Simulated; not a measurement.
# Magnetic state of YCr2Si2 from several starts

Wanted: the moments of YCr2Si2 and the energy of each order that was tried.

Main program and level: unnamed code; PBEsol; plane-wave spin-polarised DFT, collinear, default PAW files, self-consistent single point.

Most raw output is cut from this account.

**1. The structure**

Symmetry: I4/mmm, No. 139, tetragonal system. The conventional cell has a = 3.854 Å, b = 3.854 Å, c = 10.706 Å, α = 90.00°, β = 90.00°, γ = 90.00°. Nearest to Y lie 8 Si at 2.99 Å and 8 Cr at 3.30 Å. Nearest to Cr lie 4 Si at 2.40 Å and 4 Cr at 2.73 Å and 4 Y at 3.30 Å. Nearest to Si lie 4 Cr at 2.40 Å and 1 Si at 2.48 Å and 4 Y at 2.99 Å. Farther neighbours are not listed.

**2. Run 1 (ferro ++)**

The first start has every moment pointing the same way.

File input.yaml:

```yaml
crystal:
  lattice:
    - [-1.927033, 1.927033, 5.353044]
    - [1.927033, -1.927033, 5.353044]
    - [1.927033, 1.927033, -5.353044]
  atoms:
    - { symbol: "Y", position: [0.0, 0.0, 0.0] }
    - { symbol: Cr, position: [0.75, 0.25, 0.5], spin: 2.5 }
    - { symbol: Cr, position: [0.25, 0.75, 0.5], spin: 2.5 }
    - { symbol: Si, position: [0.615627, 0.615627, 0.0] }
    - { symbol: Si, position: [0.384373, 0.384373, 0.0] }
magnetization:
  spin_polarized: true
kpoints:
  mp_grid: { grid: [14, 14, 14] }
hamiltonian:
  xc: pbesol
scf:
  occupations: { method: fermi_dirac, width: 0.1 }
  lower_state_search: "off"
checkpoint:
  write: ground.run
  compress: false
  write_wavefunctions: false
  write_every: 100000
output:
  write_density: true
  write_potential: true
  elf: true
  volumetric_format: npy
```

On the command line:

```console
$ dft run input.yaml --threads 4 --pin off --max-ram 8192MiB --backend cpu --events-out ev --progress --plain --runs-dir out
```

Wall time 34 s (4 threads of Arm Neoverse V1, shared host); peak memory 1.1 GiB.

Site moment by atom:

```
atom  site moment (μB)
  Y1            -0.020
 Cr2             0.558
 Cr3             0.558
 Si4            -0.013
 Si5            -0.013
```

The run ends ferromagnetic, with moments up to 0.558 μB.

Spin density in the ac plane of the conventional cell at fractional y = 0.000, with atoms of Y and Cr and Si within 0.2 Å of it.

Ten even steps from '_' (-0.01 e/Å³) to '@' (0.74 e/Å³), each cell a mean:
```
____________________________
____________________________
____________________________
____________________________
__________..::::..__________
________::==%%@@**--..______
________..--++##==::..______
____________......__________
____________________________
____________________________
____________________________
____________________________
____________________________
____________________________
____________________________
____________________________
__________..::::....________
________::==%%@@**--..______
________..--++##==::________
____________......__________
____________________________
____________________________
____________________________
____________________________
```
Columns run along a (3.9 Å), rows up along c (10.7 Å), edges of the conventional cell, whose origin can differ from the input's. Atoms in or near the plane, at fractional coordinates: Y at (0.00, 0.00), Cr at (0.50, 0.75), Cr at (0.50, 0.25), Si at (0.00, 0.62), Si at (0.00, 0.38).

Valence density in the ac plane of the conventional cell at fractional y = 0.000, with atoms of Y and Cr and Si within 0.2 Å of it. It is the smooth field of the valence electrons, not physical close to the nuclei.

Ten steps, logarithmic in the rise over the least value, from '0' (0 e/Å³) to '9' (18 e/Å³), each cell a mean:
```
66531000002456
44310000001234
11000000000011
00001122110000
00012467631000
11114799862111
11124689852111
22222345432222
01222111112211
01121100011210
22211000001122
22110000001112
22110000001122
11211000011121
01221110112210
11222222222221
22222467642222
11124799863111
00113689852100
00001345421000
00000111110000
22100000000112
55421000001345
66531000002466
```
Columns run along a (3.9 Å), rows up along c (10.7 Å), edges of the conventional cell, whose origin can differ from the input's. Atoms in or near the plane, at fractional coordinates: Y at (0.00, 0.00), Cr at (0.50, 0.75), Cr at (0.50, 0.25), Si at (0.00, 0.62), Si at (0.00, 0.38).

ELF in the ac plane of the conventional cell at fractional y = 0.000, with atoms of Y and Cr and Si within 0.2 Å of it. It is the smooth field of the valence electrons, not physical close to the nuclei.

Ten even steps from '_' (0.09) to '@' (0.91), each cell a mean:
```
##%%%%++____....____::##@@%%
####++..__..::--::____--**##
....____..::::--::::..____..
........__........__........
--::..____--++**==..__..::--
==--::__::**@@@@%%++__..::--
++++==....++%%@@##==..::++++
==++**++::::--==::::--****==
::::++##**--::..::==####==::
--::==####++==--==**##**--::
++++****++==::::--==******++
%%%%##++==::......--==**##%%
%%####**==--....::--++**##%%
--==++##**++----==++****++--
--::==####++----==**##**--::
::--**##++::......--**##++--
++++**--..--++**==::::++**++
++==--..::**@@@@%%==....==++
----..__..++%%@@##==____::--
::::::____..--==::..__..::::
____....................____
==--..__..::----::..____::--
%%%%##--____::::..__..++##%%
++%%@@**..____..____--%%@@**
```
Columns run along a (3.9 Å), rows up along c (10.7 Å), edges of the conventional cell, whose origin can differ from the input's. Atoms in or near the plane, at fractional coordinates: Y at (0.00, 0.00), Cr at (0.50, 0.75), Cr at (0.50, 0.25), Si at (0.00, 0.62), Si at (0.00, 0.38).

**3. Run 2 (antiferro +−)**

Now an order with opposed moments, at the same cutoff and smearing.

input.yaml, the sections that differ from step 2:

```yaml
crystal:
  lattice:
    - [-1.927033, 1.927033, 5.353044]
    - [1.927033, -1.927033, 5.353044]
    - [1.927033, 1.927033, -5.353044]
  atoms:
    - { symbol: "Y", position: [0.0, 0.0, 0.0] }
    - { symbol: Cr, position: [0.75, 0.25, 0.5], spin: 2.5 }
    - { symbol: Cr, position: [0.25, 0.75, 0.5], spin: -2.5 }
    - { symbol: Si, position: [0.615627, 0.615627, 0.0] }
    - { symbol: Si, position: [0.384373, 0.384373, 0.0] }
# magnetization, kpoints, hamiltonian, scf, checkpoint: as in step 2
# output: removed
```

The job ended after 46 s (4 threads; peak memory 1.2 GiB).

Site moment by atom:

```
atom  site moment (μB)
  Y1              0.00
 Cr2              1.68
 Cr3             -1.68
 Si4              0.00
 Si5              0.00
```

The run ends antiferromagnetic, with moments up to 1.68 μB, 40.2 meV an atom below the first run in free energy.

**4. Order 3, typed as antiferro q=(1/2,1/2,1/2) +−−+**

Wavevectors q are in fractions of the reciprocal vectors of the first cell as typed.

The cell is doubled to 10 atoms to hold this order.

input.yaml, the sections that differ from step 3:

```yaml
crystal:
  lattice:
    - [-3.854066, 3.854066, 10.706088]
    - [0.0, 0.0, 10.706088]
    - [0.0, 3.854066, 0.0]
  atoms:
    - { symbol: "Y", position: [0.0, 0.0, 0.0] }
    - { symbol: "Y", position: [0.5, 0.0, 0.0] }
    - { symbol: Cr, position: [0.0, 0.25, 0.5], spin: 2.5 }
    - { symbol: Cr, position: [0.5, 0.25, 0.5], spin: -2.5 }
    - { symbol: Cr, position: [0.5, 0.75, 0.5], spin: -2.5 }
    - { symbol: Cr, position: [0.0, 0.75, 0.5], spin: 2.5 }
    - { symbol: Si, position: [0.0, 0.615627, 0.0] }
    - { symbol: Si, position: [0.5, 0.615627, 0.0] }
    - { symbol: Si, position: [0.0, 0.384373, 0.0] }
    - { symbol: Si, position: [0.5, 0.384373, 0.0] }
kpoints:
  mp_grid: { grid: [7, 14, 14] }
# magnetization, hamiltonian, scf, checkpoint: as in step 3
```

Wall time 84 s (4 threads); peak memory 2 GiB.

Site moment by atom:

```
atom  site moment (μB)
  Y1              0.00
  Y2              0.00
 Cr3              1.21
 Cr4             -1.21
 Cr5             -1.21
 Cr6              1.21
 Si7              0.00
 Si8              0.00
 Si9              0.00
Si10              0.00
```

The run ends antiferromagnetic, with moments up to 1.21 μB, 15.4 meV an atom below the first run in free energy.

**5. Start 4: antiferro q=(0,0,1/2) +−−+**

A self-consistent run from these starting moments shows which magnetic state they lead to.

The cell is doubled to 10 atoms to hold this order.

This run holds the same structure in another cell (a 12.014 → 6.007 Å, b 10.706 → 6.007 Å, c 3.854 → 12.014 Å, α 90.0 → 142.6°, β 71.3 → 142.6°, γ 27.0 → 54.0°).

input.yaml, the sections that differ from step 4:

```yaml
crystal:
  lattice:
    - [-1.927033, 1.927033, 5.353044]
    - [1.927033, -1.927033, 5.353044]
    - [3.854066, 3.854066, -10.706088]
  atoms:
    - { symbol: "Y", position: [0.0, 0.0, 0.0] }
    - { symbol: "Y", position: [0.0, 0.0, 0.5] }
    - { symbol: Cr, position: [0.75, 0.25, 0.25], spin: 2.5 }
    - { symbol: Cr, position: [0.75, 0.25, 0.75], spin: -2.5 }
    - { symbol: Cr, position: [0.25, 0.75, 0.25], spin: -2.5 }
    - { symbol: Cr, position: [0.25, 0.75, 0.75], spin: 2.5 }
    - { symbol: Si, position: [0.615627, 0.615627, 0.0] }
    - { symbol: Si, position: [0.615627, 0.615627, 0.5] }
    - { symbol: Si, position: [0.384373, 0.384373, 0.0] }
    - { symbol: Si, position: [0.384373, 0.384373, 0.5] }
kpoints:
  mp_grid: { grid: [14, 14, 7] }
# magnetization, hamiltonian, scf, checkpoint: as in step 4
```

The job ended after 87 s (4 threads; peak memory 2.5 GiB; 5.7 min of CPU time).

The run ends non-magnetic by the rule used here (no moment over 0.15 μB; the largest is 0.000), 5.22 meV an atom above the first run in free energy.

**6. Ranking**

Lowest of the starts tried; no proof of the ground state; «order kept» is no where a typed moment turned over or fell under 0.15 μB. Ranking, by row:

```
                   typed order        final state  order kept  energy over the lowest (meV an atom)  energy (meV a magnetic atom)  largest moment (μB)  net moment (μB a cell)  atoms
                  antiferro +-  antiferromagnetic         yes                                     0                             0                 1.68                       0      5
antiferro q=(1/2,1/2,1/2) +--+  antiferromagnetic         yes                                 24.84                         62.09                1.213                       0     10
                      ferro ++      ferromagnetic         yes                                 40.22                         100.5                0.558                   1.162      5
    antiferro q=(0,0,1/2) +--+       non-magnetic          no                                 45.44                         113.6                    0                       0     10
```

**7. Results**

| Property | Result |
| --- | --- |
| lowest state found | antiferromagnetic (typed antiferro +−) |
| largest site moment in that state | 1.68 μB |
| net moment a cell in that state | 0 μB |
| next state | antiferromagnetic, 62.1 meV a magnetic atom higher |

In words: Of the runs that finished, the antiferromagnetic state from the start «antiferro +−» lies lowest, with moments up to 1.68 μB, 62 meV a magnetic atom below the next, another antiferromagnetic state. 1 of 4 starts lost or turned typed moments, so their energies belong to the state reached, not the one typed. These are free energies at a smearing of 0.1 eV; extrapolated to zero width the step to the next state is 76.0 meV a magnetic atom.

To bear in mind: Only free energies at a smearing of 0.1 eV are compared; with states at the Fermi level the differences shift at zero width. Only 4 distinct collinear end states were compared; further patterns, canted and longer-period orders are not in the ranking. The cell is a computed entry of a database, at its computed volume; whether it is the phase that this substance takes at low temperature was not checked, so the results belong to this structure alone. The program's own search for lower states was off in the run that this rests on.

[Logs and program files are shortened in this print: banners, set-up blocks, solver, clock and traceback lines can be left out without a mark of their own.]

[Logs are printed without paths, hosts, clocks, repeated set-up lines and the standing remarks that a program may print on its own settings, such as how far it seeks lower states.]

[Hosts, paths, dates, database ids (printed as entryN), source tags and the programs' standing remarks are cut or masked in the printed files.]

[Where a cell is said to come from a database of computed structures, the database is the Materials Project.]
